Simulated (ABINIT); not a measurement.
# Completion of the band sum in GW: LiBr (P6_3mc), part 2 of 2

Wanted: gap and time of LiBr (P6_3mc) with truncated and completed band sums.

ABINIT 10.8.3; LDA and many-body steps on it, plane waves. Known limits of the many-body steps: not at the basis limit; no spin-orbit coupling; coarse k mesh.

So far. Step 4 (85 bands): The gap on the mesh goes from 4.63 eV to 7.07 eV, a correction of +2.44 eV. Step 6 (18 bands): Against G0W0 in ABINIT (3×3×2 mesh, 85 bands, screening to 122.5 eV, Godby-Needs plasmon pole), the gap moves by +0.332 eV.

## (7) Screening, 3×3×2 mesh, 18 bands, screening to 122.5 eV

This step: RPA screening on LDA, plane waves, norm-conserving pseudopotentials.

Contents of run.abi:

```
acell 3*1.0 Angstrom
rprim 
  4.139870978409 -0.000000000002 0.000000000000
  -2.069935489203 3.585233435693 0.000000000000
  0.000000000000 0.000000000000 6.693291490000
ntypat 2
znucl 3 35
natom 4
typat 1 1 2 2
xred 
  0.666666666667 0.333333333333 0.876875240000
  0.333333333333 0.666666666667 0.376875240000
  0.666666666667 0.333333333333 0.498122760000
  0.333333333333 0.666666666667 0.998122760000
pp_dirpath "pseudos"
pseudos "Li.upf, Br.upf"
ecut 33
ngkpt 3 3 2
nshiftk 1
shiftk 0 0 0
kptopt 1
chksymbreak 0
istwfk *1
occopt 1
irdwfk 1
optdriver 3
nband 18
ecuteps 4.5
inclvkb 2
awtr 1
symchi 1
gwcomp 1
gwencomp 3
indata_prefix "in"
outdata_prefix "out"
tmpdata_prefix "tmp"
```

Command:

```sh
OMP_NUM_THREADS=1 mpirun -n 4 abinit run.abi > log
```

Numbers of over 12 decimals in the logs are rounded to 6 here.

The log of the run:

```text
.Version 10.8.3 of ABINIT. v10.8.2 released Aug 2026.

 Symmetries : space group P6_3 m c (#186); Bravais hP (primitive hexag.)
[... echo of the input left out ...]
== DATASET  1 ==================================================================
-   mpi_nproc: 4, omp_nthreads: 1 (-1 if OMP is not activated)

--- !DatasetInfo
iteration_state: {dtset: 1, }
dimensions: {natom: 4, nkpt: 6, mband: 18, nsppol: 1, nspinor: 1, nspden: 1, mpw: 6102, }
cutoff_energies: {ecut:  33.0, pawecutdg:  -1.0, }
[...]
--------------------------------------------------------------------------------
[... chi0 elements left out ...]
 For q-point:  0.000010 0.000020 0.000030
  dielectric constant =   2.7474
  dielectric constant without local fields =   3.0460

  Average fulfillment of the sum rule on Im[epsilon] for q-point    1 :    256.57  [%]
[... wings left out ...]
  q-point number  2        q = ( 0.333333, 0.000000, 0.000000) [r.l.u.]
--------------------------------------------------------------------------------
[... chi0 elements left out ...]
  Average fulfillment of the sum rule on Im[epsilon] for q-point    2 :    270.18  [%]

 [... 4 further q-points ...]
```

Elapsed: 11 s, on 4 MPI ranks of Arm Neoverse N1, shared host; peak memory 0.55 GiB; 44 s of CPU time.

This step gave:

```
ε∞ with local fields, on this mesh, along the program's q direction : 2.747
the same without local fields                                       : 3.046
plasma frequency                                                    : 16.66 eV
plane waves in the screening matrix                                 : 313
```

## (8) 18 bands, completed

This step: G0W0 on LDA, plane waves, norm-conserving pseudopotentials.

Changes to run.abi since step 7:

```diff
@@ -25,8 +25,15 @@
 irdwfk 1
-optdriver 3
+optdriver 4
 nband 18
+gwcalctyp 0
+ecutsigx 33
+symsigma 1
+nkptgw 1
+kptgw 
+  0.0000000000 0.0000000000 0.0000000000
+bdgw 
+  8 12
 ecuteps 4.5
-inclvkb 2
-awtr 1
-symchi 1
+irdscr 1
+ppmodel 1
 gwcomp 1
```

The log of the run:

```text
.Version 10.8.3 of ABINIT. v10.8.2 released Aug 2026.

 Symmetries : space group P6_3 m c (#186); Bravais hP (primitive hexag.)
[... echo of the input left out ...]
== DATASET  1 ==================================================================
-   mpi_nproc: 4, omp_nthreads: 1 (-1 if OMP is not activated)

--- !DatasetInfo
iteration_state: {dtset: 1, }
dimensions: {natom: 4, nkpt: 6, mband: 18, nsppol: 1, nspinor: 1, nspden: 1, mpw: 6102, }
cutoff_energies: {ecut:  33.0, pawecutdg:  -1.0, }
[...]
10  -1.047 -12.934 -16.521   2.275   0.834  -0.199 -14.028  -1.094  -2.141
       11   3.587  -7.533  -3.325  -2.232   0.867  -0.153  -5.819   1.714   5.301
       12   5.619  -8.015  -3.455  -2.178   0.871  -0.148  -5.940   2.075   7.694

== END DATASET(S) ==============================================================
================================================================================

 -outvars: echo values of variables after computation  --------
           etotal      0.0000000000E+00
            nband          18
             nkpt           6
          spgroup         186
 [... the other variables as echoed above ...]

 Calculation completed.
```

Elapsed: 4.8 s, on 4 MPI ranks; peak memory 0.6 GiB.

Numbers from this step:

| Property | Result |
| --- | --- |
| G0W0 gap on the points computed | 7.442 eV |
| starting gap on the mesh | 4.634 eV |
| k of the valence top | 0, 0, 0 |
| k of the conduction bottom | 0, 0, 0 |
| least direct G0W0 gap on the computed points | 7.442 eV |

Against G0W0 in ABINIT (3×3×2 mesh, 85 bands, screening to 122.5 eV, Godby-Needs plasmon pole), the gap moves by +0.370 eV.

## (9) Screening, 3×3×2 mesh, 36 bands, screening to 122.5 eV

This step: RPA screening on LDA, plane waves, norm-conserving pseudopotentials.

Changes to run.abi since step 8:

```diff
@@ -25,17 +25,8 @@
 irdwfk 1
-optdriver 4
-nband 18
-gwcalctyp 0
-ecutsigx 33
-symsigma 1
-nkptgw 1
-kptgw 
-  0.0000000000 0.0000000000 0.0000000000
-bdgw 
-  8 12
+optdriver 3
+nband 36
 ecuteps 4.5
-irdscr 1
-ppmodel 1
-gwcomp 1
-gwencomp 3
+inclvkb 2
+awtr 1
+symchi 1
 indata_prefix "in"
```

The log of the run:

```text
.Version 10.8.3 of ABINIT. v10.8.2 released Aug 2026.

 Symmetries : space group P6_3 m c (#186); Bravais hP (primitive hexag.)
[... echo of the input left out ...]
== DATASET  1 ==================================================================
-   mpi_nproc: 4, omp_nthreads: 1 (-1 if OMP is not activated)

--- !DatasetInfo
iteration_state: {dtset: 1, }
dimensions: {natom: 4, nkpt: 6, mband: 36, nsppol: 1, nspinor: 1, nspden: 1, mpw: 6102, }
cutoff_energies: {ecut:  33.0, pawecutdg:  -1.0, }
[...]
--------------------------------------------------------------------------------
[... chi0 elements left out ...]
 For q-point:  0.000010 0.000020 0.000030
  dielectric constant =   2.8028
  dielectric constant without local fields =   3.3455

  Average fulfillment of the sum rule on Im[epsilon] for q-point    1 :     46.05  [%]
[... wings left out ...]
  q-point number  2        q = ( 0.333333, 0.000000, 0.000000) [r.l.u.]
--------------------------------------------------------------------------------
[... chi0 elements left out ...]
  Average fulfillment of the sum rule on Im[epsilon] for q-point    2 :     57.07  [%]

 [... 4 further q-points ...]
```

It took 9.7 s on 4 MPI ranks; peak memory 0.62 GiB.

Numbers from this step:

```
ε∞ with local fields, on this mesh, along the program's q direction : 2.803
the same without local fields                                       : 3.345
plasma frequency                                                    : 16.66 eV
plane waves in the screening matrix                                 : 313
```

## (10) 36 bands

This step: G0W0 on LDA, plane waves, norm-conserving pseudopotentials.

Changes to run.abi since step 9:

```diff
@@ -25,8 +25,15 @@
 irdwfk 1
-optdriver 3
+optdriver 4
 nband 36
+gwcalctyp 0
+ecutsigx 33
+symsigma 1
+nkptgw 1
+kptgw 
+  0.0000000000 0.0000000000 0.0000000000
+bdgw 
+  8 12
 ecuteps 4.5
-inclvkb 2
-awtr 1
-symchi 1
+irdscr 1
+ppmodel 1
 indata_prefix "in"
```

The log of the run:

```text
.Version 10.8.3 of ABINIT. v10.8.2 released Aug 2026.

 Symmetries : space group P6_3 m c (#186); Bravais hP (primitive hexag.)
[... echo of the input left out ...]
== DATASET  1 ==================================================================
-   mpi_nproc: 4, omp_nthreads: 1 (-1 if OMP is not activated)

--- !DatasetInfo
iteration_state: {dtset: 1, }
dimensions: {natom: 4, nkpt: 6, mband: 36, nsppol: 1, nspinor: 1, nspden: 1, mpw: 6102, }
cutoff_energies: {ecut:  33.0, pawecutdg:  -1.0, }
[...]
10  -1.047 -12.934 -16.521   2.508   0.820  -0.220 -13.818  -0.884  -1.932
       11   3.587  -7.533  -3.325  -2.498   0.858  -0.166  -6.066   1.467   5.053
       12   5.619  -8.015  -3.455  -2.523   0.854  -0.171  -6.275   1.740   7.360

== END DATASET(S) ==============================================================
================================================================================

 -outvars: echo values of variables after computation  --------
           etotal      0.0000000000E+00
            nband          36
             nkpt           6
          spgroup         186
 [... the other variables as echoed above ...]

 Calculation completed.
```

The job ended after 5.6 s (4 MPI ranks; peak memory 0.62 GiB; 22 s of CPU time).

This step gave:

```yaml
g0w0_gap_on_the_points_computed: 6.985 eV
starting_gap_on_the_mesh: 4.634 eV
k_of_the_valence_top: 0, 0, 0
k_of_the_conduction_bottom: 0, 0, 0
least_direct_g0w0_gap_on_the_computed_points: 6.985 eV
```

Against G0W0 in ABINIT (3×3×2 mesh, 85 bands, screening to 122.5 eV, Godby-Needs plasmon pole), the gap moves by −0.087 eV.

## (11) Screening, 3×3×2 mesh, 36 bands, screening to 122.5 eV

This step: RPA screening on LDA, plane waves, norm-conserving pseudopotentials.

Changes to run.abi since step 10:

```diff
@@ -25,15 +25,10 @@
 irdwfk 1
-optdriver 4
+optdriver 3
 nband 36
-gwcalctyp 0
-ecutsigx 33
-symsigma 1
-nkptgw 1
-kptgw 
-  0.0000000000 0.0000000000 0.0000000000
-bdgw 
-  8 12
 ecuteps 4.5
-irdscr 1
-ppmodel 1
+inclvkb 2
+awtr 1
+symchi 1
+gwcomp 1
+gwencomp 2
 indata_prefix "in"
```

The log of the run:

```text
.Version 10.8.3 of ABINIT. v10.8.2 released Aug 2026.

 Symmetries : space group P6_3 m c (#186); Bravais hP (primitive hexag.)
[... echo of the input left out ...]
== DATASET  1 ==================================================================
-   mpi_nproc: 4, omp_nthreads: 1 (-1 if OMP is not activated)

--- !DatasetInfo
iteration_state: {dtset: 1, }
dimensions: {natom: 4, nkpt: 6, mband: 36, nsppol: 1, nspinor: 1, nspden: 1, mpw: 6102, }
cutoff_energies: {ecut:  33.0, pawecutdg:  -1.0, }
[...]
--------------------------------------------------------------------------------
[... chi0 elements left out ...]
 For q-point:  0.000010 0.000020 0.000030
  dielectric constant =   2.8194
  dielectric constant without local fields =   3.3455

  Average fulfillment of the sum rule on Im[epsilon] for q-point    1 :    138.06  [%]
[... wings left out ...]
  q-point number  2        q = ( 0.333333, 0.000000, 0.000000) [r.l.u.]
--------------------------------------------------------------------------------
[... chi0 elements left out ...]
  Average fulfillment of the sum rule on Im[epsilon] for q-point    2 :    132.06  [%]

 [... 4 further q-points ...]
```

Elapsed: 15 s, on 4 MPI ranks; peak memory 0.71 GiB; 59 s of CPU time.

Numbers from this step:

```yaml
eps_infinity_with_local_fields_on_this_mesh_along_the_program_s_q_direction: 2.819
the_same_without_local_fields: 3.345
plasma_frequency: 16.66 eV
plane_waves_in_the_screening_matrix: 313
```

## (12) 36 bands, completed

This step: G0W0 on LDA, plane waves, norm-conserving pseudopotentials.

Changes to run.abi since step 11:

```diff
@@ -25,8 +25,15 @@
 irdwfk 1
-optdriver 3
+optdriver 4
 nband 36
+gwcalctyp 0
+ecutsigx 33
+symsigma 1
+nkptgw 1
+kptgw 
+  0.0000000000 0.0000000000 0.0000000000
+bdgw 
+  8 12
 ecuteps 4.5
-inclvkb 2
-awtr 1
-symchi 1
+irdscr 1
+ppmodel 1
 gwcomp 1
```

The log of the run:

```text
.Version 10.8.3 of ABINIT. v10.8.2 released Aug 2026.

 Symmetries : space group P6_3 m c (#186); Bravais hP (primitive hexag.)
[... echo of the input left out ...]
== DATASET  1 ==================================================================
-   mpi_nproc: 4, omp_nthreads: 1 (-1 if OMP is not activated)

--- !DatasetInfo
iteration_state: {dtset: 1, }
dimensions: {natom: 4, nkpt: 6, mband: 36, nsppol: 1, nspinor: 1, nspden: 1, mpw: 6102, }
cutoff_energies: {ecut:  33.0, pawecutdg:  -1.0, }
[...]
10  -1.047 -12.934 -16.521   1.873   0.820  -0.219 -14.340  -1.406  -2.454
       11   3.587  -7.533  -3.325  -2.837   0.857  -0.167  -6.358   1.175   4.762
       12   5.619  -8.015  -3.455  -2.943   0.854  -0.172  -6.635   1.380   6.999

== END DATASET(S) ==============================================================
================================================================================

 -outvars: echo values of variables after computation  --------
           etotal      0.0000000000E+00
            nband          36
             nkpt           6
          spgroup         186
 [... the other variables as echoed above ...]

 Calculation completed.
```

Wall time 5.8 s (4 MPI ranks); peak memory 0.62 GiB.

This step gave:

| Quantity | Value |
| --- | --- |
| G0W0 gap on the points computed | 7.216 eV |
| starting gap on the mesh | 4.634 eV |
| k of the valence top | 0, 0, 0 |
| k of the conduction bottom | 0, 0, 0 |
| least direct G0W0 gap on the computed points | 7.216 eV |

Against G0W0 in ABINIT (3×3×2 mesh, 85 bands, screening to 122.5 eV, Godby-Needs plasmon pole), the gap moves by +0.144 eV.

## (13) Side by side

Times are wall times on 4 MPI ranks of Arm Neoverse N1, shared host, good to a factor of about two. A run's time includes the screening step that it read.

```tsv
run	mesh	bands	screening cutoff (eV)	DFT gap (eV)	gap on the mesh (eV)	direct (eV)	ε∞ used	time
85 bands	3×3×2	85	122.5	4.634	7.072	7.072	2.81	30 s
18 bands	3×3×2	18	122.5	4.634	7.404	7.404	2.72	10 s
18 bands, completed	3×3×2	18	122.5	4.634	7.442	7.442	2.75	16 s
36 bands	3×3×2	36	122.5	4.634	6.985	6.985	2.80	15 s
36 bands, completed	3×3×2	36	122.5	4.634	7.216	7.216	2.82	21 s
```

## (14) Summary of results

- 85 bands: 7.072 eV
- 18 bands: 7.404 eV
- 18 bands, completed: 7.442 eV
- 36 bands: 6.985 eV
- 36 bands, completed: 7.216 eV

18 bands: +0.332 eV against 85 bands. 18 bands, completed: +0.370 eV against 85 bands. 36 bands: −0.087 eV against 85 bands. 36 bands, completed: +0.144 eV against 85 bands. The row with most bands is itself short of the limit, so it is no exact reference, and agreement of a truncated run with it can be a cancellation between the edges. In the G0W0 runs levels were corrected at 1 k point alone, so a gap called «on the mesh» is the least over those, and an edge elsewhere would be missed. The 3×3×2 mesh is coarse for this cell, which bears on the long-range parts of exchange and screening. The many-body steps are scalar-relativistic: spin-orbit coupling is not in them.

[Paths, hosts, dates, memory and timing lines, banners, echoed tables and standing remarks are left out of the program output.]

[Logs are printed without paths, hosts, clocks, repeated set-up lines and the standing remarks that a program may print on its own settings, such as how far it seeks lower states.]

[Runs of the session that timed out or met a known fault of the program may be left out.]

[Hosts, paths, dates, database ids (printed as entryN), source tags and the programs' standing remarks are cut or masked in the printed files.]

[G0W0 gaps are taken among the corrected bands and points alone; a level outside them can change the order at an edge.]

[Where the unnamed code stands beside ABINIT at settings called matched, ABINIT's density can come from a denser mesh and the files from another edition; pairs whose starting gaps differed by over 0.03 eV were left out, so agreement reads better than it is.]
